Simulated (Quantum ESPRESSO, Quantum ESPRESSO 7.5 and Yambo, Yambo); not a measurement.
**Cu2O (Cuprite): Bethe-Salpeter spectra with Yambo**

Aim: the absorption spectrum of Cu2O (Cuprite) with electron-hole interaction, and what each part of the kernel does.

Method: LDA and many-body steps on it, plane waves, in Quantum ESPRESSO 7.5 and Yambo 5.3.0.

The database entry behind the starting cell differs from later determinations by our own check (0.1 to 0.3 % short, probably kX units), so it need not match the best structure at ambient conditions.

In doubt: a PseudoDojo file used here is known to give poor structures and forces, which bears on pressures, cells, forces and phonons.

### Step 1. Set-up

It takes space group Pn-3m (No. 224, cubic). Conventional cell: a = 4.260 Å, b = 4.260 Å, c = 4.260 Å, α = 90.00°, β = 90.00°, γ = 90.00°. Nearest to Cu lie 2 O at 1.84 Å. Nearest to O lie 4 Cu at 1.84 Å. Farther neighbours and most contacts between anions are not listed.

Structure file:

```cif
data_structure
_symmetry_space_group_name_H-M 'P 1'
_symmetry_Int_Tables_number 1
_cell_length_a 4.2600
_cell_length_b 4.2600
_cell_length_c 4.2600
_cell_angle_alpha 90.000
_cell_angle_beta 90.000
_cell_angle_gamma 90.000
_cell_volume 77.31
loop_
_atom_site_label
_atom_site_type_symbol
_atom_site_fract_x
_atom_site_fract_y
_atom_site_fract_z
_atom_site_occupancy
Cu1 Cu 0.25000 0.25000 0.25000 1
Cu2 Cu 0.25000 0.75000 0.75000 1
Cu3 Cu 0.75000 0.75000 0.25000 1
Cu4 Cu 0.75000 0.25000 0.75000 1
O5 O 0.00000 0.00000 0.00000 1
O6 O 0.50000 0.50000 0.50000 1
```

The cell and positions come from the Crystallography Open Database and are kept as given unless a step says otherwise.

### Step 2. Empty states on the mesh, 4×4×4 mesh, 158 bands

This step: Quantum ESPRESSO 7.5; DFT, LDA, plane waves, norm-conserving pseudopotentials.

The sums over transitions need many empty states on a uniform mesh; this step solves for them.

pw.in reads:

```
&control
  calculation = 'nscf'
  prefix = 'x'
  outdir = 'o'
  pseudo_dir = 'pseudo'
/
&system
  ibrav = 0
  nat = 6
  ntyp = 2
  ecutwfc = 76.0
  nbnd = 158
  force_symmorphic = .true.
/
&electrons
  conv_thr = 1e-9
  electron_maxstep = 80
  diago_full_acc = .true.
  diago_thr_init = 5e-6
/
ATOMIC_SPECIES
  Cu 63.546 Cu.upf
  O 15.999 O.upf
CELL_PARAMETERS angstrom
  4.2600000000 0.0000000000 0.0000000000
  0.0000000000 4.2600000000 0.0000000000
  0.0000000000 0.0000000000 4.2600000000
ATOMIC_POSITIONS crystal
  Cu 0.2500000000 0.2500000000 0.2500000000
  Cu 0.2500000000 0.7500000000 0.7500000000
  Cu 0.7500000000 0.7500000000 0.2500000000
  Cu 0.7500000000 0.2500000000 0.7500000000
  O 0.0000000000 0.0000000000 0.0000000000
  O 0.5000000000 0.5000000000 0.5000000000
K_POINTS automatic
  4 4 4 0 0 0
```

Command:

```console
> OMP_NUM_THREADS=1 mpirun -n 4 pw.x -nk 4 -in pw.in > pw.out
```

What it wrote:

```text
Program PWSCF v.7.5 starts

     This program is part of the open-source Quantum ESPRESSO suite
     for quantum simulation of materials; please cite
         "P. Giannozzi et al., J. Phys.:Condens. Matter 21 395502 (2009);
         "P. Giannozzi et al., J. Phys.:Condens. Matter 29 465901 (2017);
         "P. Giannozzi et al., J. Chem. Phys. 152 154105 (2020);
     in publications or presentations arising from this work. More details at

     Atomic positions and unit cell read from directory:
     o/x.save/

     Message from routine setup:
[...]
38.2957  38.2957  38.3545  38.3545  38.6197  38.6197  41.9026  41.9026
     [... 8 further rows ...]
    72.2367  72.2367  73.1266  73.1266  73.1573  73.1573  75.8052  75.8052
    77.2436  77.2436  79.5850  79.5850  81.1300  81.1300

          k = 0.0000 0.2500 0.2500 (  5866 PWs)   bands (ev):

     [... further k-points ...]

     highest occupied, lowest unoccupied level (ev):    10.9200   11.4279

     XML data file, pseudopotentials, collected wavefunctions

=------------------------------------------------------------------------------=
   JOB DONE.
=------------------------------------------------------------------------------=
```

It took 23 s on 4 MPI ranks of Arm Neoverse V1, shared host; peak memory 0.54 GiB.

Numbers from this step:

- gap: 0.5079 eV
- k of the valence top: 0, 0, 0
- k of the conduction bottom: 0, 0, 0
- least direct gap: 0.5079 eV
- k points computed: 10
- lowest point of the top converged band, above the valence top: 64.8436 eV

On this mesh the gap is 0.508 eV.

The density comes from a self-consistent run that is not shown.

### Step 3. Conversion and set-up

This step: Yambo 5.3.0; conversion and set-up on LDA, plane waves, norm-conserving pseudopotentials.

The states are converted to the many-body program's format and the q mesh is built.

Command:

```console
> (cd o/x.save; p2y > p2y.log; mv SAVE ../..); yambo > setup.log
```

What it wrote:

```text
 Yambo, version 5.3.0

 [02] CORE Variables Setup
 =========================

  [02.01] Unit cells
  ==================

  Cell kind             :  CUB
  Atoms in the cell     :  Cu  O
  number of Cu atoms    :   4
  number of O  atoms    :  2

  List of atomic masses
  Mass of Cu    :  63.54600
  Mass of O     :  15.99900

  List of atomic coordinates    : [cc]
  Cu1       :  2.012558  2.012558  2.012558  order 1
  Cu2       :  2.012558  6.037675  6.037675  order 2
  Cu3       :  6.037675  6.037675  2.012558  order 3
  Cu4       :  6.037675  2.012558  6.037675  order 4
[...]
IBZ Q-points                                      :  10
 BZ  Q-points                                      :   64

 K/Q-points units:
 rlu = crystal or reduced units; cc = cartesian coordinates; iku = interal k-units

 Q [ 1]         [rlu]:  0.000000  0.000000  0.000000
 Q [ 2]         [rlu]:  0.000000  0.000000  0.250000
 Q [ 3]         [rlu]:  0.000000  0.000000 -0.500000
[...]
Q [ 8]         [rlu]:  0.250000  0.250000 -0.500000
 Q [ 9]         [rlu]:  0.250000 -0.500000 -0.500000
 Q [10]         [rlu]: -0.500000 -0.500000 -0.500000

  [03.01] X indexes
  =================

   [03.01.01] Sigma indexes
   ========================

 [06] Game Over & Game summary
```

### Step 4. Screening and self-energy, 4×4×4 mesh, 158 bands, screening to 122.5 eV

Now the one-shot GW correction: screening in the RPA, then the self-energy of the levels asked for.

This step: G0W0 on LDA, plane waves, norm-conserving pseudopotentials.

gw1.in reads:

```
HF_and_locXC
gw0
dyson
ppa
em1d
rim_cut
RandQpts= 1000000
RandGvec= 1 RL
EXXRLvcs= 76 Ry
VXCRLvcs= 304 Ry
Chimod= "HARTREE"
% BndsRnXp
 1 | 158 |
%
NGsBlkXp= 9 Ry
% LongDrXp
 1 | 1 | 1 |
%
% GbndRnge
 1 | 158 |
%
DysSolver= "n"
ExtendOut
PPAPntXp= 27.21138 eV
% QPkrange
 1 | 10 | 30 | 48 |
%
```

Command:

```console
> OMP_NUM_THREADS=1 mpirun -n 4 yambo -F gw1.in -J gw1 -C gw1 > gw1.log
```

What it wrote:

```text
 Yambo, version 5.3.0

 [02] CORE Variables Setup
 =========================

  [... cell, symmetries and grids as in the set-up ...]

  [02.05] Energies & Occupations
  ==============================

  [X] === General ===
  [X] Electronic Temperature                        :  0.000000  0.000000 [eV K]
  [X] Bosonic    Temperature                        :  0.000000  0.000000 [eV K]
  [X] Finite Temperature mode                       : no
  [X] El. density                                   :  0.11383E+25 [cm-3]
[...]
Sc/G damping                                     :  0.100000 ev
   Sc bands terminator                              : no
   Sx RL components                                 :   5887

   QP @ state[ 1 ] K range                          :   1  10
   QP @ state[ 1 ] b range                          :   30   48
   GF energies kind                                 : Slater exchange(X)+Perdew & Wang(C)
   GF WF`s kind                                     : Slater exchange(X)+Perdew & Wang(C)
   Xs energies kind                                 : Slater exchange(X)+Perdew & Wang(C)
   Xs WF`s kind                                     : Slater exchange(X)+Perdew & Wang(C)

 [11] Game Over & Game summary
```

This step gave:

- G0W0 gap on the mesh: 1.350 eV
- starting gap on the mesh: 0.5079 eV
- k of the valence top: 0, 0, 0
- k of the conduction bottom: 0, 0, 0
- least direct G0W0 gap on the computed points: 1.350 eV

The gap on the mesh goes from 0.51 eV to 1.35 eV, a correction of +0.84 eV.

The gap opens by 0.842 eV; the next steps shift the empty bands rigidly by 0.842 eV.

### Step 5. Excitons

Light makes an electron and a hole together. The Bethe-Salpeter equation adds their screened attraction and their exchange, in a window of bands around the gap.

This step: Bethe-Salpeter equation on LDA with a scissors shift, plane waves, norm-conserving pseudopotentials.

bse3.in reads:

```
optics
bss
bse
em1s
dipoles
rim_cut
RandQpts= 1000000
RandGvec= 1 RL
Chimod= "HARTREE"
BSKmod= "SEX"
BSEmod= "resonant"
BSSmod= "d"
BSENGexx= 30 Ry
BSENGBlk= 6 Ry
% BSEQptR
 1 | 1 |
%
% BSEBands
 27 | 49 |
%
% BEnRange
 0 | 6 | eV
%
% BDmRange
 0.1 | 0.1 | eV
%
BEnSteps= 121
% BLongDir
 1 | 0 | 0 |
%
% BndsRnXs
 1 | 96 |
%
NGsBlkXs= 6 Ry
% LongDrXs
 1 | 1 | 1 |
%
% KfnQP_E
 0.842 | 1.0 | 1.0 |
%
WRbsWF
```

Command:

```console
> OMP_NUM_THREADS=1 mpirun -n 4 yambo -F bse3.in -J bse3 -C bse3 > bse3.log
```

What it wrote:

```text
 Yambo, version 5.3.0

 [02] CORE Variables Setup
 =========================

  [... cell, symmetries and grids as in the set-up ...]

  [02.05] Energies & Occupations
  ==============================

  [X] === General ===
  [X] Electronic Temperature                        :  0.000000  0.000000 [eV K]
  [X] Bosonic    Temperature                        :  0.000000  0.000000 [eV K]
  [X] Finite Temperature mode                       : no
  [X] El. density                                   :  0.11383E+25 [cm-3]
  [X] Fermi Level                                   :  10.91997 [eV]

  [X] === Gaps and Widths ===
  [X] Conduction Band Min                           :  0.507930 [eV]
  [X] Valence Band Max                              :  0.000000 [eV]
  [X] Filled Bands                                  :   44
  [X] Empty Bands                                   :   45  158
  [X] Direct Gap                                    :  0.507930 [eV]
  [X] Direct Gap localized at k                     :  1
  [X] Indirect Gap                                  :  0.507930 [eV]
  [X] Indirect Gap between kpts                     :  1  1
  [X] Last valence band width                       :  0.668997 [eV]
  [X] 1st conduction band width                     :  1.887454 [eV]

 [03] Transferred momenta grid and indexing
 ==========================================

 [BZ sampling] Q-grid is User defined and/or read from the database

 IBZ Q-points                                      :  10
 BZ  Q-points                                      :   64

 K/Q-points units:
 rlu = crystal or reduced units; cc = cartesian coordinates; iku = interal k-units

 Q [ 1]         [rlu]:  0.000000  0.000000  0.000000
 Q [ 2]         [rlu]:  0.000000  0.000000  0.250000
 Q [ 3]         [rlu]:  0.000000  0.000000 -0.500000
 Q [ 4]         [rlu]:  0.000000  0.250000  0.250000
 Q [ 5]         [rlu]:  0.000000  0.250000 -0.500000
 Q [ 6]         [rlu]:  0.000000 -0.500000 -0.500000
 Q [ 7]         [rlu]:  0.250000  0.250000  0.250000
 Q [ 8]         [rlu]:  0.250000  0.250000 -0.500000
 Q [ 9]         [rlu]:  0.250000 -0.500000 -0.500000
 Q [10]         [rlu]: -0.500000 -0.500000 -0.500000

  [03.01] X + BSE indexes
  =======================

   [03.01.01] Sigma indexes
   ========================

 [04] Coloumb potential Random Integration (RIM)
 ===============================================

  [04.01] RIM initialization
  ==========================

  * Diagonal components only detected *

  8 x (sBL volume)        :  0.059433 [a.u.]
  sBZ random points       :  1000000
  Points outside the sBZ  :   7992674
  RL volume               :  0.475460 [a.u.]
  Integrated volume       :  0.475896 [a.u.]

  [04.02] RIM integrals
  =====================

  Gamma point sphere radius             :  0.070788 [a.u.]
  Points outside the sphere             :   799758
  [Int_sBZ(q=0) 1/q^2]*(Vol_sBZ)^(-1/3) =:  7.677921
                                 should be <:  7.795600

  Summary of Coulomb integrals for non-metallic bands |Q|[au] RIM/Bare

  Q [1] 0.100000E-4 0.984904 * Q [2] 0.195124 1.050352
  Q [4] 0.275947 1.049366 * Q [7] 0.337965 1.034451
  Q [3] 0.390249 1.019613 * Q [5] 0.436311 1.017741
  Q [8] 0.477955 1.015471 * Q [6] 0.551895 1.012059
  Q [9] 0.585373 1.010860 * Q [10] 0.675930 1.008585

 [WARNING] [Xs] User bands 1-96 break level degeneracy

 [WARNING] [BS] User bands 27-49 break level degeneracy

 [05] External/Internal QP corrections
 =====================================

 [QP_apply] Action to be applied: USER defined scissor

  [05.01]  QP corrections report
  ==============================

  [K+QP] === General ===
  [K+QP] Electronic Temperature                     :  0.000000  0.000000 [eV K]
  [K+QP] Bosonic    Temperature                     :  0.000000  0.000000 [eV K]
  [K+QP] Finite Temperature mode                    : no
  [K+QP] El. density                                :  0.11383E+25 [cm-3]
  [K+QP] Fermi Level                                :  0.000000 [eV]

  [K+QP] === Gaps and Widths ===
[...]
[K+QP] Direct Gap                                 :  1.349930 [eV]
  [K+QP] Direct Gap localized at k                  :  1
  [K+QP] Indirect Gap                               :  1.349930 [eV]
  [K+QP] Indirect Gap between kpts                  :  1  1
  [K+QP] Last valence band width                    :  0.668997 [eV]
  [K+QP] 1st conduction band width                  :  1.887454 [eV]

  [coarse-grid] Minimum Bare Gap        [ev]:  0.507930
  [coarse-grid] Minimum Gap Correction  [ev]:  0.842000

  Eqp @ K [ 1]
  -111.2538 -111.2519 -111.2519 -111.2519  -69.2927  -69.2786  -69.2786  -69.2786
  -69.00669 -69.00669 -68.99809 -68.99809 -68.99809 -68.99690 -68.99690 -68.99690
  -19.89724 -19.09685  -7.37478  -7.37478  -7.37478  -4.91334  -4.89798  -4.89798
  -4.897982 -2.979922 -2.979922 -2.896195 -2.896195 -2.896195 -1.953516 -1.953516
  -1.849048 -1.849048 -1.849048 -1.713479 -1.713479 -1.713479 -1.454578 -1.454578
   -1.45458    -0.447818E-8 -0.149049E-8   0.00000      1.34993      2.03597      2.03597      8.65955
[...]
Eqp @ K [ 2]
[...]
Eqp @ K [ 3]
[...]
Eqp @ K [ 4]
[...]
Eqp @ K [ 5]
[...]
Eqp @ K [ 6]
[...]
Eqp @ K [ 7]
[...]
Eqp @ K [ 8]
[...]
Eqp @ K [ 9]
[...]
25.18922  25.18922  27.62552  27.76490  28.77298  28.77298  29.86581  29.89494
     [... 9 further rows ...]
   24.80782  24.80782  28.23414  31.25165  31.25165  31.25165  31.65401  31.65401
   32.13095  32.13095  32.13095  33.34863  33.89088  33.89088  33.97836  33.97836

 [06] Dipoles
 ============

  [06.01] Setup: observables and procedures
  =========================================

  [WARNING] [x,Vnl] slows the Dipoles computation. To neglect it rename the ns.kb_pp file

  [WARNING] [r,Vnl^pseudo] included in position and velocity dipoles.

  [WARNING] In case H contains other non local terms, these are neglected

 [07] Static Dielectric Matrix
 =============================

 [WR./bse3//ndb.em1s]------------------------------------------------------------
  Brillouin Zone Q/K grids (IBZ/BZ)                :   10   64   10   64
  RL vectors                                       :   7153 [WF]
  Coulomb cutoff potential                         : none
  Electronic Temperature                           :  0.000000 [K]
  Bosonic    Temperature                           :  0.000000 [K]
  Static diel. fun.  energies                      : Slater exchange(X)+Perdew & Wang(C)
  wavefunctions                                    : Slater exchange(X)+Perdew & Wang(C)
  Global Gauge                                     : length
  X matrix size                                    :  147
  X band range                                     :    1   96
  X e/h energy range                               : -1.000000 -1.000000 [eV]
  X Time ordering                                  : T
  X Hxc Kernel                                     : HARTREE
  X Drude frequency                                :  0.000000  0.000000
  X poles                                          :  100.0000 [o/o]
  RL vectors in the sum                            :   7153
  [r,Vnl] included                                 : yes
  Field direction                                  :  0.577350E-5  0.577350E-5  0.577350E-5
  BZ energy Double Grid                            : no
  BZ energy DbGd points                            : 0
  BZ Q point size factor                           : -1.000000
  X Optical Averaged directions                    : none

 [08] Bethe Salpeter Equation driver
 ===================================

  [08.01] Bethe Salpeter Equation @q1
  ===================================

   [08.01.01] Transition pre-analysis @q1
   ======================================

   [08.01.02] Transition Groups build-up @q1
   =========================================

   [BSK] Transition groups (total):  20
   [BSK] Size (resonant):   5760
   [BSK]         (total):   5760
   [BSK] N. of matrices :  1

   [08.01.03] Loading Dipoles @q1
   ==============================

   [08.01.04] Independent Particles properties @q1
   ===============================================

   ==========================================================

   [BSE] Exchange components :  1503
   [BSE] Correlation components :   147   461

    [08.01.05.01] Screened interaction header I/O
    =============================================

    [08.01.05.02] Main kernel loop
    ==============================

    [08.01.05.03] Wave-Function Phases
    ==================================

    [BSE] WF phases found       :  37.37319 [o/o]

   [08.01.06] BSE solver(s) @q1
   ============================

   [08.01.07] Diago Solver @q1
   ===========================

 [11] Game Over & Game summary
```

Numbers from this step:

```
transitions in the window                                      : 5760
direct gap of the transition levels                            : 1.350 eV
lowest state                                                   : 1.181 eV
first strong exciton (over a fiftieth of the strongest listed) : 1.850 eV
binding of the lowest state below the direct gap               : 0.1690 eV
Coulomb term of one mesh cell                                  : 0.2117 eV
```

The binding is 0.80 times the screened Coulomb term of one mesh cell (0.21 eV), so it is not shown settled.

The lowest state lies at 1.181 eV, 0.169 eV under the direct gap.

Lines within 3 meV are set at the lowest of them, and the highest group, which the list may cut short, is left out. Exciton lines, with heights relative to the strongest:

```
position (eV)  lines merged  strength, relative
        1.181             3                 0.0
        1.850            12                 100
        1.858             3                 0.0
        1.875             3                 0.0
```

The ε₂ has structure finer than the step of the table below, so its rows give means over 0.25 eV, whole bins alone (the curve runs from 0 to 6 eV). Peaks (eV: height): BSE 1.850: 22.1, 2.900: 20.6, 3.250: 19.8, 4.200: 18.2; no electron-hole interaction 2.050: 17.7, 3.150: 13.1, 3.600: 17.1, 4.550: 17.1.

Field along x; broadening 0.1 eV; transition window only. Limits: finite bands, cutoff and mesh; d shell near the gap, gap tends to lie low; exciton not shown settled in the k mesh. ε₂ against photon energy; means over each step:

```
photon energy (eV)    BSE  no electron-hole interaction
              0.25  0.173                         0.125
              0.50  0.224                         0.155
              0.75  0.305                         0.201
              1.00  0.456                         0.276
              1.25  0.807                         0.424
              1.50   2.12                         0.799
              1.75   12.2                          2.54
              2.00   9.16                          12.3
              2.25   2.31                          4.54
              2.50   2.49                          1.53
              2.75   8.66                          1.81
              3.00   15.5                          6.86
              3.25   17.8                          9.06
              3.50   10.9                          13.9
              3.75   7.06                          12.3
              4.00   13.5                          6.06
              4.25   15.3                          9.99
              4.50   7.53                          14.9
              4.75   4.38                          12.4
              5.00   4.19                          7.65
              5.25   3.38                          7.83
              5.50   2.12                          5.85
              5.75   2.46                          3.84
```

The program warns that the window of bands cuts a degenerate level, which breaks the symmetry of states and spectrum.

[end of part 1 of 3]

[Paths, hosts, dates, memory and timing lines, banners, echoed tables and standing remarks are left out of the program output.]

[Logs are printed without paths, hosts, clocks, repeated set-up lines and the standing remarks that a program may print on its own settings, such as how far it seeks lower states.]

[Runs of the session that timed out or met a known fault of the program may be left out.]

[Hosts, paths, dates, database ids (printed as entryN), source tags and the programs' standing remarks are cut or masked in the printed files.]
